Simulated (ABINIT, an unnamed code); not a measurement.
## KIO3 (R3): changed settings of a GW run in ABINIT

A base run on KIO3 (R3), then changed inputs.

Main program and level: ABINIT 10.8.3; PBEsol and many-body steps on it, plane waves.

## (1) Starting point

The structure is trigonal, space group R3 (No. 146). The conventional cell has a = 6.310 Å, b = 6.310 Å, c = 8.037 Å, α = 90.00°, β = 90.00°, γ = 120.00°. Nearest to K lie 12 O at 2.99 to 3.54 Å. Nearest to I lie 3 O at 1.84 Å. Nearest to O lie 2 I at 1.84 to 2.72 Å and 4 K at 2.99 to 3.54 Å. Farther neighbours and most contacts between anions are not listed.

The cell and positions are those that the Materials Project relaxed with its own functionals (PBE, PBE+U or r2SCAN), kept fixed. Spin-orbit coupling is left out unless a step names it.

## (2) Screening, 2×2×2 mesh, 78 bands, screening to 114.3 eV

This step: ABINIT 10.8.3; RPA screening on PBEsol, plane waves, norm-conserving pseudopotentials.

The RPA dielectric matrix is built and inverted for each q.

Input file run.abi:

```
acell 3*1.0 Angstrom
rprim 
  3.155098949409 1.821597227778 2.678999402088
  -3.155098949409 1.821597227778 2.678999402088
  0.000000000000 -3.643194455506 2.678999402123
ntypat 3
znucl 19 53 8
natom 5
typat 1 2 3 3 3
xred 
  0.505789000000 0.505789000000 0.505789000000
  0.004742000000 0.004742000000 0.004742000000
  0.599984000000 0.035378000000 0.057337000000
  0.035378000000 0.057337000000 0.599984000000
  0.057337000000 0.599984000000 0.035378000000
pp_dirpath "pseudos"
pseudos "K.upf, I.upf, O.upf"
ecut 36
ngkpt 2 2 2
nshiftk 1
shiftk 0 0 0
kptopt 1
chksymbreak 0
istwfk *1
occopt 1
irdwfk 1
optdriver 3
nband 78
ecuteps 4.2
inclvkb 2
awtr 1
symchi 1
indata_prefix "in"
outdata_prefix "out"
tmpdata_prefix "tmp"
```

On the command line:

```console
OMP_NUM_THREADS=1 mpirun -n 4 abinit run.abi > log
```

The log of the run:

```text
.Version 10.8.3 of ABINIT. v10.8.2 released Aug 2026.

 Symmetries : space group R3 (#146); Bravais hR (rhombohedral)
[... echo of the input left out ...]
== DATASET  1 ==================================================================
-   mpi_nproc: 4, omp_nthreads: 1 (-1 if OMP is not activated)

--- !DatasetInfo
iteration_state: {dtset: 1, }
dimensions: {natom: 5, nkpt: 4, mband: 78, nsppol: 1, nspinor: 1, nspden: 1, mpw: 6433, }
cutoff_energies: {ecut:  36.0, pawecutdg:  -1.0, }
electrons: {nelect:   3.40000000E+01, charge:   0.00000000E+00, occopt:   1.00000000E+00, tsmear:   1.00000000E-02, }

 SCREENING: Calculation of the susceptibility and dielectric matrices

 Based on a program developped by R.W. Godby, V. Olevano, G. Onida, and L. Reining.
 Incorporated in ABINIT by V. Olevano, G.-M. Rignanese, and M. Torrent.
.Using double precision arithmetic ; gwpc =  8

[... cell and pseudopotentials left out ...]
--------------------------------------------------------------------------------

 ==== K-mesh for the wavefunctions ====
 Number of points in the irreducible wedge :     4
[... list of points left out ...]
 Together with  3 symmetry operations and time-reversal symmetry
 yields     8 points in the full Brillouin Zone.

 ==== Q-mesh for the screening function ====
 Number of points in the irreducible wedge :     4
[... list of points left out ...]
 Together with  3 symmetry operations and time-reversal symmetry
 yields     8 points in the full Brillouin Zone.

 setmesh: FFT mesh size selected  =    32x   32x   32
          total number of points  =        32768

 vcoul_init : cutoff-mode = AUXILIARY_FUNCTION
 q-points for optical limit:   1
     1)      0.000010    0.000020    0.000030

- screening: taking advantage of time-reversal symmetry
- Maximum band index for partially occupied states nbvw = 17
- Remaining bands to be divided among processors   nbcw = 61
- Number of bands treated by each node ~15

 Number of electrons calculated from density =   34.0000; Expected =   34.0000
 average of density, n =  0.054537
 r_s =    1.6358
 omega_plasma =   22.5269 [eV]

 calculating chi0 at frequencies [eV] :
  1    0.000000E+00    0.000000E+00
  2    0.000000E+00    2.252694E+01

--------------------------------------------------------------------------------
  q-point number  1        q = ( 0.000000, 0.000000, 0.000000) [r.l.u.]
--------------------------------------------------------------------------------
[... chi0 elements left out ...]
 For q-point:  0.000010 0.000020 0.000030
  dielectric constant =   4.2863
  dielectric constant without local fields =   5.0708

  Average fulfillment of the sum rule on Im[epsilon] for q-point    1 :     48.96  [%]
[... wings left out ...]
  q-point number  2        q = ( 0.500000, 0.000000, 0.000000) [r.l.u.]
--------------------------------------------------------------------------------
[... chi0 elements left out ...]
  Average fulfillment of the sum rule on Im[epsilon] for q-point    2 :     57.89  [%]

 [... 2 further q-points ...]
```

The job ended after 8.9 s (4 MPI ranks of Arm Neoverse V2, shared host; peak memory 0.69 GiB).

Numbers from this step:

```yaml
eps_infinity_with_local_fields_on_this_mesh_along_the_program_s_q_direction: 4.286
the_same_without_local_fields: 5.071
plasma_frequency: 22.53 eV
plane_waves_in_the_screening_matrix: 251
```

Local fields lower ε∞ by 15 %. On a Γ-centred mesh this coarse the value itself is usually too large, while a short band sum pulls it down.

## (3) Base

The self-energy is evaluated for the states that the input lists, and the levels follow from it, in one-shot runs by the linearised quasiparticle equation.

This step: G0W0 on PBEsol, plane waves, norm-conserving pseudopotentials.

Changes to run.abi since step 2:

```diff
@@ -26,8 +26,17 @@
 irdwfk 1
-optdriver 3
+optdriver 4
 nband 78
+gwcalctyp 0
+ecutsigx 36
+symsigma 1
+nkptgw 2
+kptgw 
+  0.5000000000 0.5000000000 0.5000000000
+  0.0000000000 0.0000000000 0.0000000000
+bdgw 
+  16 19
+  15 20
 ecuteps 4.2
-inclvkb 2
-awtr 1
-symchi 1
+irdscr 1
+ppmodel 1
 indata_prefix "in"
```

The log of the run:

```text
.Version 10.8.3 of ABINIT. v10.8.2 released Aug 2026.

 Symmetries : space group R3 (#146); Bravais hR (rhombohedral)
[... echo of the input left out ...]
== DATASET  1 ==================================================================
-   mpi_nproc: 4, omp_nthreads: 1 (-1 if OMP is not activated)

--- !DatasetInfo
iteration_state: {dtset: 1, }
dimensions: {natom: 5, nkpt: 4, mband: 78, nsppol: 1, nspinor: 1, nspden: 1, mpw: 6433, }
cutoff_energies: {ecut:  36.0, pawecutdg:  -1.0, }
electrons: {nelect:   3.40000000E+01, charge:   0.00000000E+00, occopt:   1.00000000E+00, tsmear:   1.00000000E-02, }

 SIGMA: Calculation of the GW corrections

 Based on a program developped by R.W. Godby, V. Olevano, G. Onida, and L. Reining.
 Incorporated in ABINIT by V. Olevano, G.-M. Rignanese, and M. Torrent.
.Using double precision arithmetic ; gwpc =  8

[... cell and pseudopotentials left out ...]
--------------------------------------------------------------------------------

 ==== K-mesh for the wavefunctions ====
 Number of points in the irreducible wedge :     4
[... list of points left out ...]
 Together with  3 symmetry operations and time-reversal symmetry
 yields     8 points in the full Brillouin Zone.

 ==== Q-mesh for screening function ====
 Number of points in the irreducible wedge :     4
[... list of points left out ...]
 Together with  3 symmetry operations and time-reversal symmetry
 yields     8 points in the full Brillouin Zone.

 vcoul_init : cutoff-mode = AUXILIARY_FUNCTION
 q-points for optical limit:   1
     1)      0.000010    0.000020    0.000030
 setmesh: FFT mesh size selected  =    48x   48x   48
          total number of points  =       110592

 Number of electrons calculated from density =   34.0000; Expected =   34.0000
 average of density, n =  0.054537
 r_s =    1.6358
 omega_plasma =   22.5269 [eV]

 === KS Band Gaps ===
  >>>> For spin  1
   Minimum direct gap =   2.4574 [eV], located at k-point      :   0.5000  0.5000  0.5000
   Fundamental gap    =   2.4574 [eV], Top of valence bands at :   0.5000  0.5000  0.5000
                                       Bottom of conduction at :   0.5000  0.5000  0.5000
 SIGMA fundamental parameters:
 PLASMON POLE MODEL  1
 number of plane-waves for SigmaX                 6433
 number of plane-waves for SigmaC and W            251
 number of plane-waves for wavefunctions          6433
 number of bands                                    78
 number of independent spin polarizations            1
 number of spinorial components                      1
 number of k-points in IBZ                           4
 number of q-points in IBZ                           4
 number of symmetry operations                       3
 number of k-points in BZ                            8
 number of q-points in BZ                            8
 number of frequencies for dSigma/dE                 9
 frequency step for dSigma/dE [eV]                0.25
 number of omega for Sigma on real axis              0
 max omega for Sigma on real axis  [eV]           0.00
 zcut for avoiding poles [eV]                     0.10

 EPSILON^-1 parameters (SCR file):
 dimension of the eps^-1 matrix on file            251
 dimension of the eps^-1 matrix used               251
 number of plane-waves for wavefunctions          6433
 number of bands                                    78
 number of q-points in IBZ                           4
 number of frequencies                               2
 number of real frequencies                          1
 number of imag frequencies                          1

 matrix elements of self-energy operator (all in [eV])

 Perturbative Calculation

--- !SelfEnergy_ee
iteration_state: {dtset: 1, }
kpoint     : [   0.500,    0.500,    0.500, ]
spin       : 1
KS_gap     :    2.457
QP_gap     :    4.195
Delta_QP_KS:    1.738
data: !SigmaeeData |
     Band     E0 <VxcDFT>   SigX SigC(E0)      Z dSigC/dE  Sig(E)    E-E0       E
       16   1.318 -19.348 -24.620   4.984   0.757  -0.322 -19.566  -0.218   1.100
       17   1.914 -16.956 -20.562   3.248   0.785  -0.273 -17.237  -0.281   1.633
       18   4.371 -13.616  -9.527  -2.292   0.811  -0.233 -12.159   1.457   5.828
       19   4.371 -13.616  -9.527  -2.292   0.811  -0.233 -12.159   1.457   5.828

--- !SelfEnergy_ee
iteration_state: {dtset: 1, }
kpoint     : [   0.000,    0.000,    0.000, ]
spin       : 1
KS_gap     :    5.973
QP_gap     :    7.274
Delta_QP_KS:    1.301
data: !SigmaeeData |
     Band     E0 <VxcDFT>   SigX SigC(E0)      Z dSigC/dE  Sig(E)    E-E0       E
       15   0.613 -18.621 -23.990   4.933   0.758  -0.320 -18.952  -0.331   0.282
       16   0.613 -18.621 -23.990   4.933   0.758  -0.320 -18.952  -0.331   0.282
       17   0.870 -18.685 -24.138   5.047   0.756  -0.324 -18.992  -0.307   0.563
       18   6.843  -9.380  -5.052  -3.148   0.843  -0.186  -8.385   0.994   7.837
       19   8.373 -16.604 -10.953  -3.043   0.786  -0.273 -14.555   2.048  10.422
       20   8.373 -16.604 -10.953  -3.043   0.786  -0.273 -14.555   2.048  10.422

== END DATASET(S) ==============================================================
================================================================================

 -outvars: echo values of variables after computation  --------
           etotal      0.0000000000E+00
            nband          78
             nkpt           4
          spgroup         146
 [... the other variables as echoed above ...]

 Calculation completed.
```

Elapsed: 4.9 s, on 4 MPI ranks; peak memory 0.48 GiB.

Numbers from this step:

```yaml
g0w0_gap_on_the_points_computed: 4.195 eV
starting_gap_on_the_mesh: 2.457 eV
k_of_the_valence_top: 0.5, 0.5, 0.5
k_of_the_conduction_bottom: 0.5, 0.5, 0.5
z_at_the_valence_top: 0.785
z_at_the_conduction_bottom: 0.811
least_direct_g0w0_gap_on_the_computed_points: 4.195 eV
```

The gap on the mesh goes from 2.46 eV to 4.20 eV, a correction of +1.74 eV.

## (4) Smaller part of the screening matrix

Changes to run.abi since step 3:

```diff
@@ -38,3 +38,3 @@
   15 20
-ecuteps 4.2
+ecuteps 2.1
 irdscr 1
```

The log of the run:

```text
.Version 10.8.3 of ABINIT. v10.8.2 released Aug 2026.

 Symmetries : space group R3 (#146); Bravais hR (rhombohedral)
[... echo of the input left out ...]
== DATASET  1 ==================================================================
-   mpi_nproc: 4, omp_nthreads: 1 (-1 if OMP is not activated)

--- !DatasetInfo
iteration_state: {dtset: 1, }
dimensions: {natom: 5, nkpt: 4, mband: 78, nsppol: 1, nspinor: 1, nspden: 1, mpw: 6433, }
cutoff_energies: {ecut:  36.0, pawecutdg:  -1.0, }
electrons: {nelect:   3.40000000E+01, charge:   0.00000000E+00, occopt:   1.00000000E+00, tsmear:   1.00000000E-02, }

 SIGMA: Calculation of the GW corrections

 Based on a program developped by R.W. Godby, V. Olevano, G. Onida, and L. Reining.
 Incorporated in ABINIT by V. Olevano, G.-M. Rignanese, and M. Torrent.
.Using double precision arithmetic ; gwpc =  8

[... cell and pseudopotentials left out ...]
--------------------------------------------------------------------------------

 ==== K-mesh for the wavefunctions ====
 Number of points in the irreducible wedge :     4
[... list of points left out ...]
 Together with  3 symmetry operations and time-reversal symmetry
 yields     8 points in the full Brillouin Zone.

 ==== Q-mesh for screening function ====
 Number of points in the irreducible wedge :     4
[... list of points left out ...]
 Together with  3 symmetry operations and time-reversal symmetry
 yields     8 points in the full Brillouin Zone.

 vcoul_init : cutoff-mode = AUXILIARY_FUNCTION
 q-points for optical limit:   1
     1)      0.000010    0.000020    0.000030
 setmesh: FFT mesh size selected  =    48x   48x   48
          total number of points  =       110592

 Number of electrons calculated from density =   34.0000; Expected =   34.0000
[...]
number of omega for Sigma on real axis              0
 max omega for Sigma on real axis  [eV]           0.00
 zcut for avoiding poles [eV]                     0.10

 EPSILON^-1 parameters (SCR file):
 dimension of the eps^-1 matrix on file            251
 dimension of the eps^-1 matrix used                81
 number of plane-waves for wavefunctions          6433
 number of bands                                    78
 number of q-points in IBZ                           4
 number of frequencies                               2
 number of real frequencies                          1
 number of imag frequencies                          1

 matrix elements of self-energy operator (all in [eV])

 Perturbative Calculation

--- !SelfEnergy_ee
iteration_state: {dtset: 1, }
kpoint     : [   0.500,    0.500,    0.500, ]
spin       : 1
KS_gap     :    2.457
QP_gap     :    4.232
Delta_QP_KS:    1.774
data: !SigmaeeData |
     Band     E0 <VxcDFT>   SigX SigC(E0)      Z dSigC/dE  Sig(E)    E-E0       E
       16   1.318 -19.348 -24.620   4.499   0.780  -0.282 -19.951  -0.603   0.715
       17   1.914 -16.956 -20.562   3.111   0.803  -0.246 -17.353  -0.398   1.516
       18   4.371 -13.616  -9.527  -2.413   0.822  -0.217 -12.239   1.377   5.748
[...]
--- !SelfEnergy_ee
iteration_state: {dtset: 1, }
kpoint     : [   0.000,    0.000,    0.000, ]
spin       : 1
KS_gap     :    5.973
QP_gap     :    7.589
Delta_QP_KS:    1.617
data: !SigmaeeData |
     Band     E0 <VxcDFT>   SigX SigC(E0)      Z dSigC/dE  Sig(E)    E-E0       E
[...]
19   8.373 -16.604 -10.953  -3.054   0.803  -0.246 -14.519   2.084  10.458
       20   8.373 -16.604 -10.953  -3.054   0.803  -0.246 -14.519   2.084  10.458

== END DATASET(S) ==============================================================
================================================================================

 -outvars: echo values of variables after computation  --------
           etotal      0.0000000000E+00
            nband          78
             nkpt           4
          spgroup         146
 [... the other variables as echoed above ...]

 Calculation completed.
```

Run time: 3.2 s. Hardware: 4 MPI ranks; peak memory 0.46 GiB.

Numbers from this step:

* G0W0 gap on the points computed: 4.232 eV
* starting gap on the mesh: 2.457 eV
* k of the valence top: 0.5, 0.5, 0.5
* k of the conduction bottom: 0.5, 0.5, 0.5
* Z at the valence top: 0.803
* Z at the conduction bottom: 0.822
* least direct G0W0 gap on the computed points: 4.232 eV

## (5) Unknown plasmon-pole model

Changes to run.abi since step 4:

```diff
@@ -38,5 +38,5 @@
   15 20
-ecuteps 2.1
+ecuteps 4.2
 irdscr 1
-ppmodel 1
+ppmodel 7
 indata_prefix "in"
```

The log of the run:

```text
.Version 10.8.3 of ABINIT. v10.8.2 released Aug 2026.

 Symmetries : space group R3 (#146); Bravais hR (rhombohedral)
================================================================================
 Values of the parameters that define the memory need of the present run
     intxc =       0    ionmov =       0      iscf =       7    lmnmax =       6
     lnmax =       6     mgfft =      48  mpssoang =       3    mqgrid =    3001
     natom =       5  nloc_mem =       1    nspden =       1   nspinor =       1
    nsppol =       1      nsym =       3    n1xccc =    2501    ntypat =       3
    occopt =       1   xclevel =       2
-    mband =          78        mffmem =           1         mkmem =           1
       mpw =        6433          nfft =      110592          nkpt =           4
================================================================================
  Rough estimation (10% accuracy) of disk space for files :
================================================================================

--------------------------------------------------------------------------------
------------- Echo of variables that govern the present computation ------------
--------------------------------------------------------------------------------
 -outvars: echo values of preprocessed input variables --------
            acell      1.8897261259E+00  1.8897261259E+00  1.8897261259E+00 Bohr

             bdgw          16      19      15      20
      chksymbreak           0
             ecut      3.60000000E+01 Hartree
          ecuteps      4.20000000E+00 Hartree
         ecutsigx      3.60000000E+01 Hartree
          ecutwfn      3.60000000E+01 Hartree
-          fftalg         312
           irdscr           1
           irdwfk           1

              ixc     -116133
[...]
pspatm : epsatm=   18.14238455
         --- l  ekb(1:nproj) -->
[...]
pspatm: atomic psp has been read  and splines computed

- O Generated using ONCVPSP code by D. R. Hamann
-  8.00000   6.00000  180301                  znucl, zion, pspdat
12 -116133 2 -1 936                           pspcod,pspxc,lmax,lloc,mmax
     nproj     2     2     1
  pspatm : epsatm=    6.22910120
         --- l  ekb(1:nproj) -->
             0    6.050032    0.820363
             1   -4.739617   -1.153841
             2   -1.335834
 pspatm: atomic psp has been read  and splines computed

   1.53526095E+03                                ecore*ucvol(ha*bohr**3)
--------------------------------------------------------------------------------

 ==== K-mesh for the wavefunctions ====
 Number of points in the irreducible wedge :     4
 Reduced coordinates and weights :

     1)     0.00000000E+00  0.00000000E+00  0.00000000E+00       0.12500
     2)     5.00000000E-01  0.00000000E+00  0.00000000E+00       0.37500
     3)     5.00000000E-01  5.00000000E-01  0.00000000E+00       0.37500
[...]
Together with  3 symmetry operations and time-reversal symmetry
 yields     8 points in the full Brillouin Zone.

 ==== Q-mesh for screening function ====
 Number of points in the irreducible wedge :     4
 Reduced coordinates and weights :

[...]
3)     5.00000000E-01  5.00000000E-01  0.00000000E+00       0.37500
     4)     5.00000000E-01  5.00000000E-01  5.00000000E-01       0.12500

 Together with  3 symmetry operations and time-reversal symmetry
 yields     8 points in the full Brillouin Zone.

 vcoul_init : cutoff-mode = AUXILIARY_FUNCTION
 q-points for optical limit:   1
     1)      0.000010    0.000020    0.000030
 setmesh: FFT mesh size selected  =    48x   48x   48
          total number of points  =       110592

 Number of electrons calculated from density =   34.0000; Expected =   34.0000
 average of density, n =  0.054537
 r_s =    1.6358
 omega_plasma =   22.5269 [eV]

--- !BUG
message: |
    Wrong ppm%model: 7

--- !BUG
message: |
    Wrong ppm%model: 7

--- from the log ---
Wrong ppm%model: 7
```

Elapsed: 2.5 s, on 4 MPI ranks; peak memory 0.14 GiB.

The run stopped with an error after 2.5 s.

The program's words: Wrong ppm%model: 7

The fault put into this input: unknown plasmon-pole model.

## (6) Side by side

Times are wall times on 4 MPI ranks of Arm Neoverse V2, shared host, good to a factor of about two. A run's time includes the screening step that it read.

```tsv
run	mesh	bands	screening cutoff (eV)	DFT gap (eV)	gap on the mesh (eV)	direct (eV)	ε∞ used	time
base	2×2×2	78	114.3	2.457	4.195	4.195	4.29	14 s
smaller part of the screening matrix	2×2×2	78	57.1	2.457	4.232	4.232	4.29	12 s
```

## (7) Summary of results

```json
{"base": "4.195 eV", "smaller part of the screening matrix": "4.232 eV", "known limits": "not at the basis limit; no spin-orbit coupling; coarse k mesh"}
```

What this shows: Smaller part of the screening matrix: +0.037 eV against base (keys changed: ecuteps). Bands and cutoff are finite, so the gap is not at the basis limit. The miss can reach some tenths of an eV and take either sign; the mesh is an error of its own. In the G0W0 runs levels were corrected at 2 k points alone, so a gap called «on the mesh» is the least over those, and an edge elsewhere would be missed. The 2×2×2 mesh is coarse for this cell, which bears on the long-range parts of exchange and screening. The many-body steps are scalar-relativistic: spin-orbit coupling is not in them.

[Paths, hosts, dates, memory and timing lines, banners, echoed tables and standing remarks are left out of the program output.]

[Logs are printed without paths, hosts, clocks, repeated set-up lines and the standing remarks that a program may print on its own settings, such as how far it seeks lower states.]

[Runs of the session that timed out or met a known fault of the program may be left out.]

[Hosts, paths, dates, database ids (printed as entryN), source tags and the programs' standing remarks are cut or masked in the printed files.]

[G0W0 gaps are taken among the corrected bands and points alone; a level outside them can change the order at an edge.]

[Where the unnamed code stands beside ABINIT at settings called matched, ABINIT's density can come from a denser mesh and the files from another edition; pairs whose starting gaps differed by over 0.03 eV were left out, so agreement reads better than it is.]
